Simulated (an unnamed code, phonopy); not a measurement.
# MgO (Periclase): free energy at 0 K against volume, fitted and tested on a withheld row

The database entry behind the starting cell differs from later determinations by our own check (about 0.1 % long), so it need not match the best structure at ambient conditions.

System: MgO (Periclase), 1 Mg and 1 O in the cell, space group Fm-3m. From the study “MgO (Periclase, Fm-3m): thermal expansion from first principles”.

Method: DFT PBEsol, scalar-relativistic, plane waves, PAW (unnamed code).

Results; the value marked ? is withheld:

```
volume (Å³/atom)  free energy at 0 K (meV/atom)
          9.3594                           4.27
          9.5005                           3.68
          9.6612                           5.41
          9.8158                           9.28
          9.9729                              ?
          10.132                          23.27
```

Q: Choose a law, fit it, and give the withheld free energy at 0 K (volume = 9.9729 Å³/atom).

**Law.** Energy against volume follows the Birch–Murnaghan form, which is a polynomial in the Eulerian strain: second order (which fixes B′ at 4), a parabola in t = (V/9.8158)^(−2/3) − 1. In symbols, E = c0 + c1 t + c2 t², with free energy at 0 K in meV/atom.

**Fit.** Least squares on 5 rows gives c0 = 9.2809, c1 = -466.871 and c2 = 9657.31.

```
volume (Å³/atom)          t  computed     fit  computed − fit
          9.3594   0.032251      4.27   4.269           0.001
          9.5005   0.022005      3.68   3.684          -0.004
          9.6612    0.01064      5.41   5.407           0.003
          9.8158          0      9.28   9.281          -0.001
          10.132  -0.020915     23.27  23.270           0.000
```

The slope vanishes at t = 0.02417, so the minimum lies at V = 9.8158 × (1 + t)^(−3/2) = 9.47 Å³/atom. There B = V d²E/dV² = (4/9)(1 + t)² (d²E/dt²) / V = 152 GPa.

**Prediction.** At volume = 9.9729 Å³/atom, t = -0.01053, so the law predicts 15.268 meV/atom. The computed value is 15.26 meV/atom, 0.008 below the prediction. The row lies between fitted rows, so this is an interpolation. The miss is 3.3 times the rms residual of the fit, 0.002.

Measured cost of this study's runs, whether or not they are used above (unnamed code, PBEsol, MgO, 2 atoms), all on 4 threads of Arm Neoverse V1, shared host:

| run | k-mesh | cutoff | q-mesh | wall time |
| --- | --- | --- | --- | --- |
| SCF | 8×8×8 | 420 eV | – | 0.33 s |
| cell relaxation | 10×10×10 | 420 eV | – | 1.4 s |
| cell relaxation | 12×12×12 | 420 eV | – | 1.2 s |
| DFPT phonons and thermal expansion | 12×12×12 | 487.2 eV | 4×4×4 | 11 min |

[Logs are printed without paths, hosts, clocks, repeated set-up lines and the standing remarks that a program may print on its own settings, such as how far it seeks lower states.]

[Hosts, paths, dates, database ids (printed as entryN), source tags and the programs' standing remarks are cut or masked in the printed files.]

[A step with changed settings may run another functional than the one named; its input shows which.]
